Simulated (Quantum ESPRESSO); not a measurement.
# NbRu: parallel and opposed starts, part 2 of 2

A self-consistent run ends on one state, which hangs on the start. Several orders of NbRu are started in Quantum ESPRESSO and their energies compared.

Quantum ESPRESSO 7.5; PBE; plane waves with unnamed-code NC SR PBE potentials, no spin-orbit coupling.

So far: The structure; Run 1 (ferro ++); Run 2 (antiferro q=(0,0,1/2) +−+−).

## Step 4: Start 3: antiferro q=(0,1/2,1/2) +−+−

This order needs a doubled cell of 4 atoms.

pw.in reads:

```
&CONTROL
  calculation = 'scf'
  prefix = 'pwscf'
  outdir = './tmp'
  pseudo_dir = './pseudo'
  disk_io = 'nowf'
/
&SYSTEM
  ibrav = 0
  celldm(1) = 8
  nat = 4
  ntyp = 4
  ecutwfc = 84
  nbnd = 38
  occupations = 'smearing'
  smearing = 'fd'
  degauss = 0.00999582
  nspin = 2
  starting_magnetization(1) = 0.0769
  starting_magnetization(2) = -0.0769
  starting_magnetization(3) = 0.0938
  starting_magnetization(4) = -0.0938
/
&ELECTRONS
  conv_thr = 8d-09
  electron_maxstep = 150
  mixing_beta = 0.3
/
ATOMIC_SPECIES
Nb1    92.9064 Nb.upf
Nb2    92.9064 Nb.upf
Ru1   101.0700 Ru.upf
Ru2   101.0700 Ru.upf
CELL_PARAMETERS alat
   0.7521109976011    0.0000000000000    0.0000000000000
   0.0000000000000    1.5042219952021    0.0000000000000
   0.0000000000000    0.7521109976011    0.7521109976011
ATOMIC_POSITIONS crystal
Nb1     0.0000000000    0.0000000000    0.0000000000
Nb2     0.0000000000    0.5000000000    0.0000000000
Ru1     0.5000000000    0.0000000000    0.5000000000
Ru2     0.5000000000    0.5000000000    0.5000000000
K_POINTS automatic
8 4 8 0 0 0
```

Command:

```sh
> OMP_NUM_THREADS=1 mpirun -n 4 pw.x -nk 4 -in pw.in > pw.out
```

Log:

```text
     [... lines left out ...]
Program PWSCF v.7.5 starts
     [... lines left out ...]
     number of atoms/cell      =            4
     [... lines left out ...]
     number of electrons       =        58.00
     number of Kohn-Sham states=           38
     kinetic-energy cutoff     =      84.0000  Ry
     charge density cutoff     =     336.0000  Ry
     scf convergence threshold =      8.0E-09
     [... lines left out ...]
      8 Sym. Ops., with inversion, found
     [... lines left out ...]
     number of k points=    65  Fermi-Dirac smearing, width (Ry)=  0.0100
     [... lines left out ...]
     iteration # 18     ecut=    84.00 Ry     beta= 0.30
     [... lines left out ...]
     Magnetic moment per site  (integrated on atomic sphere of radius R)
     atom   1 (R=0.269)  charge= 10.5304  magn= -0.0000
     atom   2 (R=0.269)  charge= 10.5304  magn=  0.0000
     atom   3 (R=0.269)  charge= 14.2750  magn=  0.0001
     atom   4 (R=0.269)  charge= 14.2750  magn= -0.0002
     [... lines left out ...]
     the Fermi energy is    20.6649 ev
!    total energy              =    -669.89249211 Ry
     estimated scf accuracy    <          4.4E-09 Ry
     smearing contrib. (-TS)   =      -0.02623815 Ry
     [... lines left out ...]
     total magnetization       =    -0.00 Bohr mag/cell
     absolute magnetization    =     0.00 Bohr mag/cell
     convergence has been achieved in  18 iterations
```

Run time: 2.7 min. Hardware: 4 MPI ranks of Intel Xeon Platinum 8559C (Emerald Rapids), shared host; peak memory 0.86 GiB.

Spin moment in the atom's sphere by atom:

```tsv
atom	spin moment in the atom's sphere (μB)
Nb1	0.0000
Nb2	0.0000
Ru3	0.0001
Ru4	-0.0002
```

Read from the output:

- smearing term TS: 0.3570 eV
- magnetization: 0 μB
- absolute magnetization: 0 μB
- final state: non-magnetic

## Step 5: Start 4: antiferro q=(1/2,1/2,1/2) +−+−

This order needs a doubled cell of 4 atoms.

Edit pw.in of step 4 so:

```diff
@@ -34,11 +34,11 @@
 CELL_PARAMETERS alat
-   0.7521109976011    0.0000000000000    0.0000000000000
-   0.0000000000000    1.5042219952021    0.0000000000000
-   0.0000000000000    0.7521109976011    0.7521109976011
+   1.5042219952021    0.0000000000000    0.0000000000000
+   0.7521109976011    0.7521109976011    0.0000000000000
+   0.7521109976011    0.0000000000000    0.7521109976011
 ATOMIC_POSITIONS crystal
 Nb1     0.0000000000    0.0000000000    0.0000000000
-Nb2     0.0000000000    0.5000000000    0.0000000000
-Ru1     0.5000000000    0.0000000000    0.5000000000
-Ru2     0.5000000000    0.5000000000    0.5000000000
+Nb2     0.5000000000    0.0000000000    0.0000000000
+Ru1     0.7500000000    0.5000000000    0.5000000000
+Ru2     0.2500000000    0.5000000000    0.5000000000
 K_POINTS automatic
-8 4 8 0 0 0
+4 8 8 0 0 0
```

Log:

```text
     [... lines left out ...]
Program PWSCF v.7.5 starts
     [... lines left out ...]
     number of atoms/cell      =            4
     [... lines left out ...]
     number of electrons       =        58.00
     number of Kohn-Sham states=           38
     kinetic-energy cutoff     =      84.0000  Ry
     charge density cutoff     =     336.0000  Ry
     scf convergence threshold =      8.0E-09
     [... lines left out ...]
     24 Sym. Ops. (no inversion) found
     [... lines left out ...]
     number of k points=    19  Fermi-Dirac smearing, width (Ry)=  0.0100
     [... lines left out ...]
     iteration # 17     ecut=    84.00 Ry     beta= 0.30
     [... lines left out ...]
     Magnetic moment per site  (integrated on atomic sphere of radius R)
     atom   1 (R=0.269)  charge= 10.5304  magn= -0.0000
     atom   2 (R=0.269)  charge= 10.5304  magn=  0.0000
     atom   3 (R=0.269)  charge= 14.2750  magn=  0.0000
     atom   4 (R=0.269)  charge= 14.2750  magn= -0.0001
     [... lines left out ...]
     the Fermi energy is    20.6650 ev
!    total energy              =    -669.89249116 Ry
     estimated scf accuracy    <          1.5E-09 Ry
     smearing contrib. (-TS)   =      -0.02623811 Ry
     [... lines left out ...]
     total magnetization       =    -0.00 Bohr mag/cell
     absolute magnetization    =     0.00 Bohr mag/cell
     convergence has been achieved in  17 iterations
```

It took 82 s on 4 MPI ranks; peak memory 0.65 GiB; 5.5 min of CPU time.

Numbers from this step:

| Item | Value |
| --- | --- |
| smearing term TS | 0.3570 eV |
| magnetization | 0 μB |
| absolute magnetization | 0 μB |
| final state | non-magnetic |
| largest moment | 0 μB |

## Step 6: Run 5, typed as no spin polarisation

pw.in reads:

```
&CONTROL
  calculation = 'scf'
  prefix = 'pwscf'
  outdir = './tmp'
  pseudo_dir = './pseudo'
  disk_io = 'nowf'
/
&SYSTEM
  ibrav = 0
  celldm(1) = 8
  nat = 2
  ntyp = 2
  ecutwfc = 84
  nbnd = 21
  occupations = 'smearing'
  smearing = 'fd'
  degauss = 0.00999582
/
&ELECTRONS
  conv_thr = 4d-09
  electron_maxstep = 150
  mixing_beta = 0.3
/
ATOMIC_SPECIES
Nb     92.9064 Nb.upf
Ru    101.0700 Ru.upf
CELL_PARAMETERS alat
   0.7521109976011    0.0000000000000    0.0000000000000
   0.0000000000000    0.7521109976011    0.0000000000000
   0.0000000000000    0.0000000000000    0.7521109976011
ATOMIC_POSITIONS crystal
Nb      0.0000000000    0.0000000000    0.0000000000
Ru      0.5000000000    0.5000000000    0.5000000000
K_POINTS automatic
8 8 8 0 0 0
```

Log:

```text
     [... lines left out ...]
Program PWSCF v.7.5 starts
     [... lines left out ...]
     number of atoms/cell      =            2
     [... lines left out ...]
     number of electrons       =        29.00
     number of Kohn-Sham states=           21
     kinetic-energy cutoff     =      84.0000  Ry
     charge density cutoff     =     336.0000  Ry
     scf convergence threshold =      4.0E-09
     [... lines left out ...]
     48 Sym. Ops., with inversion, found
     [... lines left out ...]
     number of k points=    35  Fermi-Dirac smearing, width (Ry)=  0.0100
     [... lines left out ...]
     iteration # 13     ecut=    84.00 Ry     beta= 0.30
     [... lines left out ...]
     the Fermi energy is    20.6650 ev
!    total energy              =    -334.94625070 Ry
     estimated scf accuracy    <          5.8E-12 Ry
     smearing contrib. (-TS)   =      -0.01311906 Ry
     [... lines left out ...]
     convergence has been achieved in  13 iterations
```

Run time: 6.9 s. Hardware: 4 MPI ranks; peak memory 0.28 GiB; 26 s of CPU time.

This step gave:

| Item | Value |
| --- | --- |
| smearing term TS | 0.1785 eV |
| final state | non-magnetic (no spin polarisation) |

## Step 7: The states side by side

An order is kept where moments of 0.15 μB or more survive with the typed signs; meshes match where a doubled cell samples the same k points as the first cell.

Orders:

```tsv
start	final state	typed order kept	energy over the lowest (meV a seeded atom)	largest site moment (μB)	net moment (μB a cell of the first run)	mesh matched	CPU time (s)
ferro ++	non-magnetic	no	0.02602	0	0	yes	62.16
antiferro q=(0,0,1/2) +-+-	non-magnetic	no	0.02602	0	0	yes	372.9
antiferro q=(0,1/2,1/2) +-+-	non-magnetic	no	0.0316	0	0	yes	655.9
antiferro q=(1/2,1/2,1/2) +-+-	non-magnetic	no	0.03481	0	0	yes	328.3
no spin polarisation	non-magnetic	-	0	0	0	yes	26.5
```

## Step 8: Summary of results

```json
{
 "lowest state found": "non-magnetic (from ferro ++, antiferro q=(0,0,1/2) +-+-, antiferro q=(0,1/2,1/2) +-+-, antiferro q=(1/2,1/2,1/2) +-+- and no spin polarisation)",
 "largest site moment": "0 μB"
}
```

What this shows: The lowest state carries no moment, and no start kept one. Only these 5 starts were compared; other wavevectors, canted and longer-period orders were not. Energies are free energies at an electronic temperature of 1580 K, which lowers moments and differences where the moments are itinerant.

[Logs and program files are shortened in this print: banners, set-up blocks, solver, clock and traceback lines can be left out without a mark of their own.]

[Logs are printed without paths, hosts, clocks, repeated set-up lines and the standing remarks that a program may print on its own settings, such as how far it seeks lower states.]

[Hosts, paths, dates, database ids (printed as entryN), source tags and the programs' standing remarks are cut or masked in the printed files.]

[Where a cell is said to come from a database of computed structures, the database is the Materials Project.]
